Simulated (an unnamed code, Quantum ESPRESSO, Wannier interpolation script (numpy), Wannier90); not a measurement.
# Spin Hall response of ZnAg, part 2 of 2

How well does ZnAg turn a charge current into a spin current?

Quantum ESPRESSO and Wannier90; PBE, plane waves, spinors with spin–orbit coupling; Wannier interpolation.

So far. Step 2 (Self-consistent run): The run, held to time reversal, converged; its Fermi energy lies at 17.06 eV on this program's zero.

### 7. Check of the interpolation

Level of this step: PBE plane-wave DFT on spinors with spin-orbit coupling, PseudoDojo norm-conserving fully relativistic potentials; Wannier interpolation (Wannier90).

Before any sum the model is held against the path.

The input, w.win:

```
(the same file with)
geninterp = true
```

Command:

```
OMP_NUM_THREADS=1 postw90.x w > geninterp.out
```

The program printed:

```text
[excerpt: banners, tables of k-points and intermediate centres left out]
                                    SYSTEM
                                    ------
                              Lattice Vectors (Ang)
                    a_1     1.550832  -2.299682   0.000000
                    a_2     1.550832   2.299682   0.000000
                    a_3     0.000000   0.000000   4.429162
                   Unit Cell Volume:      31.59250  (Ang^3)
                        Reciprocal-Space Vectors (Ang^-1)
                    b_1     2.025746  -1.366099   0.000000
                    b_2     2.025746   1.366099  -0.000000
                    b_3    -0.000000   0.000000   1.418595
 *----------------------------------------------------------------------------*
 |   Site       Fractional Coordinate          Cartesian Coordinate (Ang)     |
 +----------------------------------------------------------------------------+
 | zn   1   0.50000   0.50000   0.50000   |    1.55083   0.00000   2.21458    |
 | ag   1   0.00000   0.00000   0.00000   |    0.00000   0.00000   0.00000    |
 *----------------------------------------------------------------------------*
 *-------------------------------- POSTW90 -----------------------------------*
 |  Number of Wannier Functions               :                36             |
 |  Number of electrons per state             :                 1             |
 |  Scissor shift applied to conduction bands :             0.000             |
 |  Number of valence bands                   :       not defined             |
 |  Fermi energy (eV)                         :             0.000             |
 |  Output verbosity (1=low, 5=high)          :                 1             |
 |  Timing Level (1=low, 5=high)              :                 1             |
[... cut ...]
 *----------------------------------------------------------------------------*
 *------------------------Generic Band Interpolation--------------------------*
 |  Compute Properties at given k-points      :                 T             |
 |  Calculate band gradients                  :                 F             |
 |  Write data into a single file             :                 T             |
 *----------------------------------------------------------------------------*
 *---------------------------------- K-MESH ----------------------------------*
 +----------------------------------------------------------------------------+
 |                    Distance to Nearest-Neighbour Shells                    |
 |                    ------------------------------------                    |
 |          Shell             Distance (Ang^-1)          Multiplicity         |
 |          -----             -----------------          ------------         |
 +----------------------------------------------------------------------------+
 | The b-vectors are chosen automatically                                     |
 | The following shells are used:                       1,  2,  3             |
 +----------------------------------------------------------------------------+
 |                        Shell   # Nearest-Neighbours                        |
 |                        -----   --------------------                        |
 |                          1               2                                 |
 |                          2               4                                 |
 |                          3               2                                 |
 +----------------------------------------------------------------------------+
 | Completeness relation is fully satisfied [Eq. (B1), PRB 56, 12847 (1997)]  |
 +----------------------------------------------------------------------------+
 |                  b_k Vectors (Ang^-1) and Weights (Ang^2)                  |
 |                  ----------------------------------------                  |
 |            No.         b_k(x)      b_k(y)      b_k(z)        w_b           |
 |            ---        --------------------------------     --------        |
 +----------------------------------------------------------------------------+
 |                           b_k Directions (Ang^-1)                          |
 |                           -----------------------                          |
 |            No.           x           y           z                         |
 |            ---        --------------------------------                     |
 +----------------------------------------------------------------------------+
 Reading restart information from file w.chk :
 written on   at 01:40:37 ... done
 *---------------------------------------------------------------------------*
 |                      Generic Band Interpolation routines                  |
 *---------------------------------------------------------------------------*
 |                                All done.                                  |
 *---------------------------------------------------------------------------*
 *===========================================================================*
 *===========================================================================*
 All done: postw90 exiting
```

Wannier model against the run's bands. Electronic bands along the path, in eV, zero at the Fermi level; # counts the bands kept:

| point | #9 | #10 | #11 | #12 | #13 | #14 | #15 | #16 |
| --- | --- | --- | --- | --- | --- | --- | --- | --- |
| Γ | -4.34 | -4.34 | -4.06 | -4.06 | -1.66 | -1.66 | 1.81 | 1.81 |
| halfway | -4.73 | -4.73 | -4.43 | -4.43 | 1.47 | 1.47 | 2.59 | 2.59 |
| Y | -3.31 | -3.31 | -2.24 | -2.24 | 0.64 | 0.64 | 5.27 | 5.27 |
| halfway | -3.90 | -3.90 | -1.40 | -1.40 | 0.78 | 0.78 | 3.65 | 3.65 |
| C0 | -4.69 | -4.69 | 0.08 | 0.08 | 0.20 | 0.20 | 1.56 | 1.56 |
| halfway | -3.79 | -3.79 | -3.06 | -3.06 | -1.02 | -1.02 | 5.70 | 5.70 |
| Σ0 | -4.69 | -4.69 | 0.08 | 0.08 | 0.20 | 0.20 | 1.56 | 1.56 |
| halfway | -4.58 | -4.58 | -3.93 | -3.93 | 2.12 | 2.12 | 2.93 | 2.93 |
| Γ | -4.34 | -4.34 | -4.06 | -4.06 | -1.66 | -1.66 | 1.81 | 1.81 |
| halfway | -4.48 | -4.48 | -4.11 | -4.11 | -3.87 | -3.87 | 5.83 | 5.83 |
| Z | -4.71 | -4.71 | -4.49 | -4.49 | -4.13 | -4.13 | 12.44 | 12.44 |

The same for DFT:

| point | #9 | #10 | #11 | #12 | #13 | #14 | #15 | #16 |
| --- | --- | --- | --- | --- | --- | --- | --- | --- |
| Γ | -4.34 | -4.34 | -4.06 | -4.06 | -1.66 | -1.66 | 1.81 | 1.81 |
| Y | -3.31 | -3.31 | -2.19 | -2.19 | 0.82 | 0.82 | 4.66 | 4.66 |
| C0 | -4.69 | -4.69 | 0.12 | 0.12 | 0.18 | 0.18 | 1.41 | 1.41 |
| Σ0 | -4.69 | -4.69 | 0.12 | 0.12 | 0.18 | 0.18 | 1.41 | 1.41 |
| Γ | -4.34 | -4.34 | -4.06 | -4.06 | -1.66 | -1.66 | 1.81 | 1.81 |
| Z | -4.71 | -4.71 | -4.50 | -4.50 | -4.13 | -4.13 | 9.61 | 9.61 |

Numbers from this step:

* miss along the path near the Fermi energy, r.m.s.: 0.0949 eV
* miss along the path near the Fermi energy, largest: 0.2546 eV

### 8. Berry-phase sums

Now the model is summed over the zone. Several meshes show the convergence; the finer ones use the symmetry of the state to skip equivalent points.

A script takes Wannier90's subspace and gauge as they are, with no iterations of its own, and reads the exact spin matrices. Pairs of states closer than 0.02 eV are damped in the spin and orbital sums (the key broadening serves the optics alone). Meshes are rounded to multiples of the Wannier mesh, and the results are averaged over the point group, which imposes its zeros and equalities. The key l_leaves_out drops the listed p shells from the orbital operator. 

The input, berry.in:

```
seed = w
model = wannier90
reduce_mesh = true
fermi_energy = 17.06457
temperature = 100
threads = 4
electrons = 23
meshes = 20 20 12  45 45 27  70 70 42
outer_window = 7.21 55.4
frozen_window = 7.21 20.06
l_leaves_out = 2 5  # p shells of the metals
broadening = 0.1
```

Command:

```
python berry.py berry.in
```

The program printed:

```text
Wannier interpolation of Berry-phase quantities

 bands 74, functions 36, k-points 75 (5 5 3), neighbours 8
 states in the outer window: 62 to 72; frozen: 22 to 26
 subspace: Omega_I = 22.1868 A^2 [...]; least singular value of the projections 2.26e-01; [...]; share on the trial orbitals 0.9649
 total spread 39.9206 A^2
   n      centre (A)                     spread (A^2)
   1    1.5508    0.0000    2.2146     1.7262
   2    1.5508    0.0000    2.2146     1.7262
   3    1.5508    0.0000    2.2146     1.5136
   4    1.5508    0.0000    2.2146     1.5136
   5    1.5508    0.0000    2.2146     1.6230
   6    1.5508    0.0000    2.2146     1.6230
[...]
sums are averaged over 16 operations of the point group (8 with time reversal)
 Fermi level of the model for 23 electrons at 100 K: 16.8071 eV (-257 meV from the typed one)
 model ready after 11 s

 anomalous Hall conductivity at the Fermi level (S/cm)
   mesh            T = 0: yz          zx          xy    |  T: yz          zx          xy       seconds   points summed
   20   20   12          0.0         0.0         0.0  |         0.0         0.0         0.0       7.1      4800
   45   45   27          0.0         0.0         0.0  |         0.0         0.0         0.0      12.8      9375
   70   70   42          0.0         0.0         0.0  |         0.0         0.0         0.0      40.4     34200
 mesh 20 20 12: spin Hall z:xy x:yz y:zx      35.0      30.3      33.0; orbital      94.4      65.7     503.5; Nernst   0.000   0.000   0.000
 mesh 45 45 27: spin Hall z:xy x:yz y:zx      35.9      27.8      33.6; orbital      92.7      64.0     504.6; Nernst   0.000   0.000   0.000
 mesh 70 70 42: spin Hall z:xy x:yz y:zx      36.8      29.7      33.7; orbital     104.3      60.8     489.3; Nernst   0.000   0.000   0.000
 largest part removed by the averaging on the shifted mesh 20 20 12 (noise of model and mesh): ahc 0, shc 6, ohc 92

 at the Fermi level, T = 100 K: states below 23.002, density of states 0.478 /eV a cell
[...]
plasma energies xx yy zz (eV):    8.355    9.589    9.180
[...]
spin Hall conductivity ((hbar/e) S/cm); rows current, columns field
   x         0.0        0.0        0.0
             0.0        0.0       29.7
             0.0      -29.5        0.0
   y         0.0        0.0      -32.7
             0.0        0.0        0.0
            33.7        0.0        0.0
   z         0.0       36.8        0.0
           -35.9        0.0        0.0
             0.0        0.0        0.0
 orbital (atom-centred) Hall conductivity ((hbar/e) S/cm); rows current, columns field
   x         0.0        0.0        0.0
             0.0        0.0       60.8
             0.0     -422.8        0.0
   y         0.0        0.0      -90.3
             0.0        0.0        0.0
           489.3        0.0        0.0
   z         0.0      104.3        0.0
           -24.4        0.0        0.0
             0.0        0.0        0.0
[...]
done after 71 s
```

Elapsed: 71 s, on 4 threads; peak memory 0.4 GiB.

The model misses the run's bands near the Fermi energy by more than 50 meV r.m.s. or 400 meV, so its sums are not taken as properties.

Read from the output:

```yaml
least_singular_value_of_the_projections: 0.2257
miss_along_the_path_near_the_fermi_energy_r_m_s: 0.0949 eV
miss_along_the_path_near_the_fermi_energy_largest: 0.2546 eV
```

### 9. Spin Hall conductivity by postw90

postw90 gives one component by its own formula, as a check of size and sign.

The input, w.win:

```
(the same file with)
berry = true
berry_task = shc
shc_method = qiao
berry_kmesh = 20 20 12
shc_alpha = 2
shc_beta = 3
shc_gamma = 1
kubo_adpt_smr = false
kubo_smr_fixed_en_width = 0.05
fermi_energy_min = 16.0646
fermi_energy_max = 18.0646
fermi_energy_step = 0.1
```

Command:

```
OMP_NUM_THREADS=1 mpirun -n 4 postw90.x w > shc.out
```

The program printed:

```text
[excerpt: banners, tables of k-points and intermediate centres left out]
                                    SYSTEM
                                    ------
                              Lattice Vectors (Ang)
                    a_1     1.550832  -2.299682   0.000000
                    a_2     1.550832   2.299682   0.000000
                    a_3     0.000000   0.000000   4.429162
                   Unit Cell Volume:      31.59250  (Ang^3)
                        Reciprocal-Space Vectors (Ang^-1)
                    b_1     2.025746  -1.366099   0.000000
                    b_2     2.025746   1.366099  -0.000000
                    b_3    -0.000000   0.000000   1.418595
 *----------------------------------------------------------------------------*
 |   Site       Fractional Coordinate          Cartesian Coordinate (Ang)     |
 +----------------------------------------------------------------------------+
 | zn   1   0.50000   0.50000   0.50000   |    1.55083   0.00000   2.21458    |
 | ag   1   0.00000   0.00000   0.00000   |    0.00000   0.00000   0.00000    |
 *----------------------------------------------------------------------------*
 *-------------------------------- POSTW90 -----------------------------------*
 |  Number of Wannier Functions               :                36             |
 |  Number of electrons per state             :                 1             |
 |  Scissor shift applied to conduction bands :             0.000             |
 |  Number of valence bands                   :       not defined             |
 |  Fermi energy     :      21 steps from   16.065 to   18.065 eV             |
 |  Output verbosity (1=low, 5=high)          :                 1             |
 |  Timing Level (1=low, 5=high)              :                 1             |
[... cut ...]
 +----------------------------------------------------------------------------+
 | Completeness relation is fully satisfied [Eq. (B1), PRB 56, 12847 (1997)]  |
 +----------------------------------------------------------------------------+
 |                  b_k Vectors (Ang^-1) and Weights (Ang^2)                  |
 |                  ----------------------------------------                  |
 |            No.         b_k(x)      b_k(y)      b_k(z)        w_b           |
 |            ---        --------------------------------     --------        |
 +----------------------------------------------------------------------------+
 |                           b_k Directions (Ang^-1)                          |
 |                           -----------------------                          |
 |            No.           x           y           z                         |
 |            ---        --------------------------------                     |
 +----------------------------------------------------------------------------+
 Reading restart information from file w.chk :
 written on   at 01:40:37 ... done
 Reading overlaps from w.mmn in get_AA_R
 Reading spin matrices from w.spn in get_SS_R : Created
 Reading spin matrices from w.spn in get_SHC_R : Created
 Reading overlaps from w.mmn in get_SHC_R
 Properties calculated in module  b e r r y
   * Spin Hall Conductivity
     Qiao's SHC (Phys.Rev.B 98.214402)
     Fermi energy scan
 Calculation started
   k-points       wall      diff
 Interpolation grid: 20 20 12
 Using fixed smearing
       fixed smearing width    0.050 eV
 Output data files related to Spin Hall conductivity:
   * w-shc-fermiscan.dat
 All done: postw90 exiting
```

T = 0 K, mesh [20, 20, 12]. Spin Hall conductivity, x:yz against shift of the Fermi energy, zero at the Fermi energy typed for the model:

| shift of the Fermi energy (eV) | spin Hall conductivity, x:yz ((hbar/e) S/cm) |
| --- | --- |
| -1.000 | 35 |
| -0.900 | 36.3 |
| -0.800 | 32 |
| -0.700 | 31.3 |
| -0.600 | 29.6 |
| -0.500 | 28.8 |
| -0.400 | 19 |
| -0.300 | 21.5 |
| -0.200 | 19.8 |
| -0.100 | -6.5 |
| 0.000 | -5 |
| 0.100 | -1.3 |
| 0.200 | -25.2 |
| 0.300 | -5 |
| 0.400 | -5.5 |
| 0.500 | -0.2 |
| 0.600 | -49.7 |
| 0.700 | -29.9 |
| 0.800 | -31.9 |
| 0.900 | -16.7 |
| 1.000 | -20.1 |

The scan is centred on the Fermi energy typed for the model. At zero temperature and on this coarse mesh it is a rough check.

### 10. What came out

| Property | Result |
| --- | --- |
| Hall conductivities | none obtained |

**Reading.** No Hall value is taken from this chain: the model missed its limits, as told above.

[Logs and program files are shortened in this print: banners, set-up blocks, solver, clock and traceback lines can be left out without a mark of their own.]

[Logs are printed without paths, hosts, clocks, repeated set-up lines and the standing remarks that a program may print on its own settings, such as how far it seeks lower states.]

[Hosts, paths, dates, database ids (printed as entryN), source tags and the programs' standing remarks are cut or masked in the printed files.]

[Where a cell is said to come from a database of computed structures, the database is the Materials Project.]

[Lattice constants of own cells that a recipe calls measured were typed without a cited source.]

[This study's Quantum ESPRESSO runs used version 7.5.]
